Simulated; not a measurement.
## Where V_S puts its levels in the gap of Cs2S (Pnma)

Wanted: the transition levels of a vacancy in Cs2S (Pnma), from a cell of 96 host atoms with 1 S taken out.

Main program and level: unnamed code; place-levels on wPBEh runs: charge-transition levels and formation energies with image-charge correction and potential alignment at the atomic sites.

In doubt: a hybrid run on one k-point (in some of the runs), which bears on gaps, levels and energies.

## Step 1: Set-up

The cell holds 95 atoms: 64 Cs and 31 S. Its edges and angles: a = 17.470 Å, b = 13.899 Å, c = 20.987 Å, α = 90.0°, β = 90.0°, γ = 51.1°. It derives from Cs2S (space group Pnma). Nearest the centre at fractional (0.690, 0.375, 0.447): Cs61 at 3.43 Å, Cs83 at 3.46 Å, Cs82 at 3.46 Å, Cs77 at 3.49 Å, Cs10 at 3.49 Å, Cs55 at 3.61 Å, Cs56 at 3.61 Å, Cs4 at 4.15 Å.

The host's dielectric constants go in as inputs: (4.04, 3.97, 4.07) for the electrons alone, (14.66, 12.99, 11.91) with the ions, computed on the host (DFPT, PBEsol).

The cell's shortest repeat is 13.9 Å.

## Step 2: Charge states

A transition level is the Fermi level at which two charge states cost the same, so each charge needs its own total energy, at its own relaxed structure.

Random displacements of about 0.03 Å break the site symmetry at the start, so that the relaxation can reach a distorted minimum if there is one. Forces are taken at the zone centre alone. The cell holds 1 electron more than the neutral one, with a uniform background that keeps it neutral on the whole. The electron count is odd, so at least one spin is unpaired; this run locks the moment at 1 μB.

One state's input; the others differ in charge, spin, start and seed, and in occupations where the table says so.

Input file qm1_M1.relax/input.yaml:

```yaml
crystal:
  lattice:
    - [8.73490565, 0.0, 0.0]
    - [8.73490565, 10.8115956, 0.0]
    - [0.0, 0.0, 10.49372762]
  atoms:
    - { symbol: Cs, position: [0.105964, 0.375, 0.332957] }
    - { symbol: Cs, position: [0.605964, 0.875, 0.332957] }
    - { symbol: Cs, position: [0.394036, 0.125, 0.667043] }
    - { symbol: Cs, position: [0.894036, 0.625, 0.667043] }
    - { symbol: Cs, position: [0.105964, 0.875, 0.167043] }
    - { symbol: Cs, position: [0.605964, 0.375, 0.167043] }
    - { symbol: Cs, position: [0.394036, 0.625, 0.832957] }
    - { symbol: Cs, position: [0.894036, 0.125, 0.832957] }
    - { symbol: Cs, position: [0.481922, 0.875, 0.922867] }
    - { symbol: Cs, position: [0.981922, 0.375, 0.922867] }
    - { symbol: Cs, position: [0.018078, 0.625, 0.077133] }
    - { symbol: Cs, position: [0.518078, 0.125, 0.077133] }
    - { symbol: Cs, position: [0.481922, 0.375, 0.577133] }
    - { symbol: Cs, position: [0.981922, 0.875, 0.577133] }
    - { symbol: Cs, position: [0.018078, 0.125, 0.422867] }
    - { symbol: Cs, position: [0.518078, 0.625, 0.422867] }
    - { symbol: S, position: [0.38012, 0.875, 0.606743] }
    - { symbol: S, position: [0.88012, 0.375, 0.606743] }
    - { symbol: S, position: [0.11988, 0.625, 0.393257] }
    - { symbol: S, position: [0.61988, 0.125, 0.393257] }
    - { symbol: S, position: [0.38012, 0.375, 0.893257] }
    - { symbol: S, position: [0.88012, 0.875, 0.893257] }
    - { symbol: S, position: [0.11988, 0.125, 0.106743] }
    - { symbol: S, position: [0.61988, 0.625, 0.106743] }
  supercell: [2, 1, 2]
  defects: [{ vacancy: 68 }]
total_charge: -1
basis:
  ecutwfc: 420
  xc_grid: 2
hamiltonian:
  xc: pbesol
kpoints:
  mp_grid: { grid: [1, 1, 1] }
magnetization:
  spin_polarized: true
  initial_magnetization: 1
  spin_locking: { lock_magnetization: hard }
scf:
  occupations: { method: fixed }
  max_iter: 60
output:
  forces: true
  charged_corrections:
    epsilon: [4.04, 3.97, 4.07]
    static_epsilon: [14.66, 12.99, 11.91]
    defect_position: [0.689851, 0.375, 0.444555]
relax:
  f_tol: 0.02
  max_steps: 60
  random_displacement: { amplitude: 0.03, seed: 3760 }
checkpoint:
  write: "../qm1_M1.relax.run"
  compress: false
  write_wavefunctions: true
  write_every: 100000
```

Launch:

```console
$ dft run input.yaml --threads 32 --pin off --max-ram 131891MiB --backend cuda --events-out ev --progress --plain --runs-dir out
```

Exact exchange opens the gap and lessens the self-interaction that spreads bound carriers; this run is a single point, since a relaxation would cost many times more.

The run of this state that the levels use, under wPBEh:

Input file qm1_M1.hyb2/input.yaml:

```yaml
crystal:
  checkpoint: "../qm1_M1.relax.run"
  host: checkpoint
total_charge: -1
basis:
  ecutwfc: 420
  xc_grid: 2
hamiltonian:
  xc: wpbeh
kpoints:
  mp_grid: { grid: [1, 1, 1] }
magnetization:
  spin_polarized: true
  initial_magnetization: 1
  spin_locking: { lock_magnetization: hard }
scf:
  occupations: { method: fixed }
  max_iter: 60
output:
  forces: true
  charged_corrections:
    epsilon: [4.04, 3.97, 4.07]
    static_epsilon: [14.66, 12.99, 11.91]
    defect_position: [0.689851, 0.375, 0.444555]
  eigenvalues: true
checkpoint:
  read: "../qm1_M1.relax.run"
  write: "../qm1_M1.hyb2.run"
  compress: false
  write_wavefunctions: true
  write_every: 100000
```

Relaxations under PBEsol at the zone centre alone; times on 1 × NVIDIA GB200 with 32 threads of Arm Neoverse V2, shared host:

```
charge  moment (μB)  occupations    outcome  steps  largest displacement against the far atoms (Å)   time
    −1            1        fixed  converged      4                                            0.34  7.8 s
     0            0        fixed  converged      4                                            0.37  5.5 s
    +1            1        fixed  converged      6                                            0.42  9.8 s
    +2            0        fixed  converged      9                                            1.06  8.9 s
```

Single points under wPBEh at the zone centre alone; times on 1 × NVIDIA GB200 with 32 threads of Arm Neoverse V2, shared host:

```
charge  moment (μB)  occupations    outcome  time
    −1            1        fixed  converged  35 s
     0            0        fixed  converged  16 s
    +1            1        fixed  converged  28 s
    +2            0        fixed  converged  15 s
```

Distances (Å) from the ideal centre to the nearest atoms after relaxation with PBEsol:

```
charge  moment (μB)       1.       2.       3.       4.       5.       6.
    −1            1  Cs 3.51  Cs 3.58  Cs 3.58  Cs 3.69  Cs 3.70  Cs 3.94
     0            0  Cs 3.55  Cs 3.60  Cs 3.60  Cs 3.71  Cs 3.71  Cs 3.97
    +1            1  Cs 3.51  Cs 3.57  Cs 3.58  Cs 3.76  Cs 3.79  Cs 4.02
    +2            0  Cs 3.51  Cs 3.51  Cs 3.57  Cs 4.05  Cs 4.08  Cs 4.09
```

## Step 3: place-levels, PBEsol, the zone centre alone

Input file levels.relax.yaml:

```yaml
host:
  run: host.relax.run
states: [qm1_M1.relax.run, q0.relax.run, qp1_M1.relax.run, qp2.relax.run]
```

Launch:

```console
$ dft place-levels levels.relax.yaml -- --threads 32 --pin off --max-ram 131891MiB
```

Numbers of over 12 decimals in the logs are rounded to 6 here.

The log of the run:

```text
(+2/+1) 0.924 eV above the valence edge, 1.130 eV under the conduction edge
(+1/0) 1.609 eV above the valence edge, 0.446 eV under the conduction edge
(0/-1) 2.087 eV above the valence edge (+2.324 eV without the band-filling correction), in the conduction band
  edges by pbesol, gap 2.055 eV; the host is sampled to repeats of 13.90 Å
[... the lines on each state left out ...]
```

Elapsed: 0.13 s, on 32 threads of Arm Neoverse V2, shared host.

Under PBEsol the gap is 2.05 eV, (+2/+1) 0.92, (+1/0) 1.61, (0/−1) 2.09 (outside the gap) (with band filling) eV.

## Step 4: place-levels, PBEsol, a 2×2×2 shifted mesh

The relaxed structure is kept and the sampling changed to a 2×2×2 shifted mesh.

Input file qm1_M1.semi/input.yaml:

```yaml
crystal:
  checkpoint: "../qm1_M1.relax.run"
  host: checkpoint
total_charge: -1
basis:
  ecutwfc: 420
  xc_grid: 2
hamiltonian:
  xc: pbesol
kpoints:
  mp_grid: { grid: [2, 2, 2], shift: [0.5, 0.5, 0.5] }
magnetization:
  spin_polarized: true
  initial_magnetization: 1
  spin_locking: { lock_magnetization: hard }
scf:
  occupations: { method: fixed }
  max_iter: 60
output:
  forces: true
  charged_corrections:
    epsilon: [4.04, 3.97, 4.07]
    static_epsilon: [14.66, 12.99, 11.91]
    defect_position: [0.689851, 0.375, 0.444555]
  eigenvalues: true
  eigenstates: { localisation: true }
  efg: {}
checkpoint:
  read: "../qm1_M1.relax.run"
  write: "../qm1_M1.semi.run"
  compress: false
  write_wavefunctions: false
  write_every: 100000
```

Run time: 23 s. Hardware: 1 × NVIDIA GB200 with 32 threads; peak memory 6.9 GiB.

Input file levels.semi.yaml:

```yaml
host:
  run: host.semi.run
states: [qm1_M1.semi.run, q0.semi.run, qp1_M1.semi.run, qp2.semi.run]
geometry_from:
  qm1_M1.semi.run: qm1_M1.relax.run
  q0.semi.run: q0.relax.run
  qp1_M1.semi.run: qp1_M1.relax.run
  qp2.semi.run: qp2.relax.run
  host.semi.run: host.relax.run
```

Launch:

```console
$ dft place-levels levels.semi.yaml -- --threads 32 --pin off --max-ram 131891MiB
```

The log of the run:

```text
(+2/+1) 0.981 eV above the valence edge, 1.079 eV under the conduction edge
(+1/0) 1.833 eV above the valence edge, 0.227 eV under the conduction edge
[...]
edges by pbesol, gap 2.060 eV; the host is sampled to repeats of 27.80 Å
[... the lines on each state left out ...]
```

Run time: 0.29 s. Hardware: 32 threads.

Under PBEsol the gap is 2.06 eV, (+2/+1) 0.98, (+1/0) 1.83, (0/−1) 2.09 (outside the gap) (with band filling) eV; the stage before (PBEsol, at other k-points) gave a gap of 2.05 eV and levels within 0.22 eV of these.

## Step 5: Another choice

A choice is tested by changing it alone.

levels.semi.try.yaml is levels.semi.yaml with these lines changed:

```diff
+epsilon: 500.0
+static_epsilon: 500.0
```

Launch:

```console
$ dft place-levels levels.semi.try.yaml -- --threads 32 --pin off --max-ram 131891MiB
```

The log of the run:

```text
(+2/+1) 1.124 eV above the valence edge, 0.936 eV under the conduction edge
(+1/0) 1.884 eV above the valence edge, 0.176 eV under the conduction edge
[...]
edges by pbesol, gap 2.060 eV; the host is sampled to repeats of 27.80 Å
[... the lines on each state left out ...]
```

It took 0.28 s on 32 threads of Arm Neoverse V2, shared host.

The change: a very large dielectric constant, which removes the point-charge term and changes the alignment.

Levels in eV above the valence top; the changed ones are not the defect's:

```
           gap (eV)  (+2/+1)  (+1/0)  (0/−1)
  changed      2.06     1.12    1.88    2.09
as set up      2.06     0.98    1.83    2.09
```

The largest shift is 0.14 eV, band-filling terms included.

## Step 6: place-levels, PBE0 form with 0.248 exact exchange

Exact exchange opens the gap and lessens the self-interaction that spreads bound carriers; this run is a single point, since a relaxation would cost many times more.

qm1_M1.hyb/input.yaml, as its differences from qm1_M1.semi/input.yaml of step 4:

```diff
@@ -8,5 +8,5 @@
 hamiltonian:
-  xc: pbesol
+  xc: { preset: pbe0, exx: 0.248 }
 kpoints:
-  mp_grid: { grid: [2, 2, 2], shift: [0.5, 0.5, 0.5] }
+  mp_grid: { grid: [1, 1, 1] }
 magnetization:
@@ -29,3 +29,3 @@
   read: "../qm1_M1.relax.run"
-  write: "../qm1_M1.semi.run"
+  write: "../qm1_M1.hyb.run"
   compress: false
```

Elapsed: 43 s, on 1 × NVIDIA GB200 with 32 threads; peak memory 4.7 GiB.

Input file levels.hyb.yaml:

```yaml
host:
  run: host.hyb.run
states: [qm1_M1.hyb.run, q0.hyb.run, qp1_M1.hyb.run, qp2.hyb.run]
geometry_from:
  qm1_M1.hyb.run: qm1_M1.relax.run
  q0.hyb.run: q0.relax.run
  qp1_M1.hyb.run: qp1_M1.relax.run
  qp2.hyb.run: qp2.relax.run
  host.hyb.run: host.relax.run
```

Launch:

```console
$ dft place-levels levels.hyb.yaml -- --threads 32 --pin off --max-ram 131891MiB
```

The log of the run:

```text
(+2/+1) 1.781 eV above the valence edge, 1.986 eV under the conduction edge
(+1/0) 2.821 eV above the valence edge, 0.946 eV under the conduction edge
(0/-1) 3.721 eV above the valence edge, 0.045 eV under the conduction edge
  edges by {"exchange":"pbe","correlation":"pbe","exx":{"coeff":0.248,"omega":null}}, gap 3.767 eV; the host is sampled to repeats of 13.90 Å
[... the lines on each state left out ...]
```

Wall time 0.28 s (32 threads).

Under PBE0 form with 0.248 exact exchange the gap is 3.77 eV, (+2/+1) 1.78, (+1/0) 2.82, (0/−1) 3.72 eV.

## Step 7: Levels against the band edges, wPBEh

A charged cell interacts with its images and the background, and its potential has another zero than the host's. place-levels removes the first by a point-charge model, screened by the static dielectric constant since the ions have relaxed around the charge, and the second by comparing potentials at atoms far from the defect.

The host is a run of the defect-free crystal in the same cutoffs, grids and k-points, so that basis and sampling errors cancel in part in the differences. The host is run in a cell of 24 atoms on a matching mesh. Its band edges are searched through the zone by a band path, so the gap is smaller than, or equal to, that on the mesh.

Input file levels.hyb2.yaml:

```yaml
host:
  run: host.hyb2.run
states: [qm1_M1.hyb2.run, q0.hyb2.run, qp1_M1.hyb2.run, qp2.hyb2.run]
geometry_from:
  qm1_M1.hyb2.run: qm1_M1.relax.run
  q0.hyb2.run: q0.relax.run
  qp1_M1.hyb2.run: qp1_M1.relax.run
  qp2.hyb2.run: qp2.relax.run
  host.hyb2.run: host.relax.run
```

Launch:

```console
$ dft place-levels levels.hyb2.yaml -- --threads 32 --pin off --max-ram 131891MiB
```

The log of the run:

```text
[... repeated set-up lines and file paths are left out, and long positions are rounded to six places ...]
(+2/+1) 1.420 eV above the valence edge, 1.624 eV under the conduction edge
(+1/0) 2.398 eV above the valence edge, 0.646 eV under the conduction edge
[...]
edges by wpbeh, gap 3.044 eV; the host is sampled to repeats of 13.90 Å
  the defect's cells are sampled to repeats of 13.90 Å, like sampling
  charge +2: -391091.7581 eV with its correction of +0.303 eV, at epsilon [14.66, 12.99, 11.91], aligned at sites: -0.0273 eV, mean over 63 atomic sites at or beyond 6.95 Å from the host's site at [0.6898, 0.3750, 0.4484] by the defect at [0.6899, 0.3750, [...]
[...]
charge 0: +0.000 eV for its dipole among its images, -0.000 omitted
  charge -1: -391072.1506 eV with its correction of +0.095 eV, at epsilon [14.66, 12.99, 11.91], aligned at sites: -0.0061 eV, mean over 63 atomic sites at or beyond 6.95 Å from the host's site at [0.6898, 0.3750, 0.4484] by the defect at [0.6899, 0.3750, [...]
  of the host: a hybrid's levels can ripple along a path where its exchange mesh is coarse, and an extremum then takes the crest, of which none of its warnings tells: converge the edges in the exchange mesh (kpoints.mp_grid)
  of states[3] (qp2.hyb2.run): its energy less the host's errs by more the larger the cell: their exchange is not summed between the same points (point_sum); [...]
  of states[2] (qp1_M1.hyb2.run): its energy less the host's errs by more the larger the cell: their exchange is not summed between the same points (point_sum); [...]
  of states[1] (q0.hyb2.run): its energy less the host's errs by more the larger the cell: their exchange is not summed between the same points (point_sum); [...]
  of states[0] (qm1_M1.hyb2.run): its energy less the host's errs by more the larger the cell: their exchange is not summed between the same points (point_sum); [...]
```

Elapsed: 0.27 s, on 32 threads.

Under wPBEh the gap is 3.04 eV, (+2/+1) 1.42, (+1/0) 2.40, (0/−1) 3.06 (outside the gap) (with band filling) eV; the stage before (PBE0 form with 0.248 exact exchange) gave a gap of 3.77 eV and levels within 0.66 eV of these.

Levels between the charges placed, in eV above the valence top:

```
       gap (eV)  (+2/+1)  (+1/0)  (0/−1)
wPBEh      3.04     1.42    2.40    3.06
```

Corrections by state:

```
charge  moment (μB)  image terms and alignment (eV)  band filling (eV)                                  ε used  over the lowest of its charge, as the program ranks them, band filling apart (eV)
    +2          0.0                           0.303                  -  principal values (11.91, 12.99, 14.66)                                                                              0.000
    +1          1.0                           0.046                  -  principal values (11.91, 12.99, 14.66)                                                                              0.000
     0          0.0                           0.000                  -                                       -                                                                              0.000
    −1          1.0                           0.095             -0.179  principal values (11.91, 12.99, 14.66)                                                                              0.000
```

From the program's caveats on the states, each cut to its opening words:

- charge +2, +1 (1 μB), 0, −1 (1 μB): its energy less the host's errs by more the larger the cell: their exchange is not summed between the same points
- charge +2, +1 (1 μB), −1 (1 μB): how wide its charge is, is not read beside other atoms or cores, and a band state would take no correction
- charge +2, +1 (1 μB), 0, −1 (1 μB): its only k-point is the zone centre, where a defect's energies can be off by tenths of an eV or more
- charge +1 (1 μB), −1 (1 μB): flagged: stability check not made
- charge 0: its sublattices stand up to 0.0261 Å off the host's, which by the two runs' forces adds about -0.03 eV to its energy against the host's, and moves the band [...]
- charge −1 (1 μB): a band-filling correction moves a carrier to the host's band edge, which changes its energy by -0.179 eV
- charge −1 (1 μB): its alignment with the host at atomic sites is doubtful: the mean over the far sites moves by -0.0640 eV from their farther parts to their nearer, more than [...]
- charge −1 (1 μB): its sublattices stand up to 0.0141 Å off the host's, which by the two runs' forces adds about -0.01 eV to its energy against the host's, and moves the band [...]
- charge −1 (1 μB): flagged: gap may close across zone

## Step 8: Cost and result

Levels between neighbouring charges, in eV above each run's own valence top:

```
                                                                             gap (eV)  (+2/+1)  (+1/0)  (0/−1)  GPU time a state at this stage (restarts are quicker than cold starts)
                                    PBEsol, zone centre alone (relaxations)      2.05     0.92    1.61    2.09                                                                     8 s
                                                 PBEsol, 2×2×2 shifted mesh      2.06     0.98    1.83    2.09                                                                    16 s
PBE0 form with 0.248 exact exchange on PBEsol structures, zone centre alone      3.77     1.78    2.82    3.72                                                                    28 s
                              wPBEh on PBEsol structures, zone centre alone      3.04     1.42    2.40    3.06                                                                    24 s
```

## Step 9: Outcome

| Property | Result |
| --- | --- |
| gap of the host | 3.04 eV (wPBEh) |
| level (plus 2/plus 1) | 1.42 eV above the valence top |
| level (plus 1/0) | 2.40 eV above the valence top |
| level (0/minus 1) | 3.06 eV above the valence top, past the conduction bottom (3.24 eV above the valence top without the band-filling term) |
| lowest of the charges placed, just above the valence top (0.02 eV) | +2 |
| lowest of the charges placed, just below the conduction bottom (0.02 eV) | 0 |

**Reading.** Of the charges placed (−1, 0, +1 and +2), the lowest changes at 1.42 eV (+2/+1) and 2.40 eV (+1/0) above the valence top, in a gap of 3.04 eV. Charges above +2 were not placed, so these runs say nothing of levels that involve them. States placed: +2 at 0 μB; +1 at 1 μB; 0 at 0 μB; −1 at 1 μB. Other spin states or structures, where not listed, weren't placed. The program finds carriers beyond a band edge of the host and adds a band-filling term at charge −1 (-0.18 eV); steps to such a charge show no bound level, and a defect level inside a band would be read the same way. Under PBEsol, the change of sampling (the zone centre alone against a 2×2×2 shifted mesh) moves a level by 0.22 eV, which is the scale of doubt on levels at the coarser sampling. The program doubts the alignment of potentials for at least one state, a sign that the cell is small. Keep in mind: sampling at the zone centre alone can move energies of charged and open-shell states by tenths of an eV or more in cells of this size; spin–orbit coupling, which can matter with heavy atoms, is left out; the structures are those of PBEsol.

[Logs are printed without paths, hosts, clocks, repeated set-up lines and the standing remarks that a program may print on its own settings, such as how far it seeks lower states.]

[Hosts, paths, dates, database ids (printed as entryN), source tags and the programs' standing remarks are cut or masked in the printed files.]

[Where a table of states has a column of steps, it counts the stored structures, which are thinned; the runs took as many ionic steps or more.]

[A defect's name tells the site on which it was built; relaxed atoms can leave that site.]

[For some hosts the program warned that the k-mesh of the response run may be too coarse for force constants and the static dielectric constant; such warnings are not shown here.]
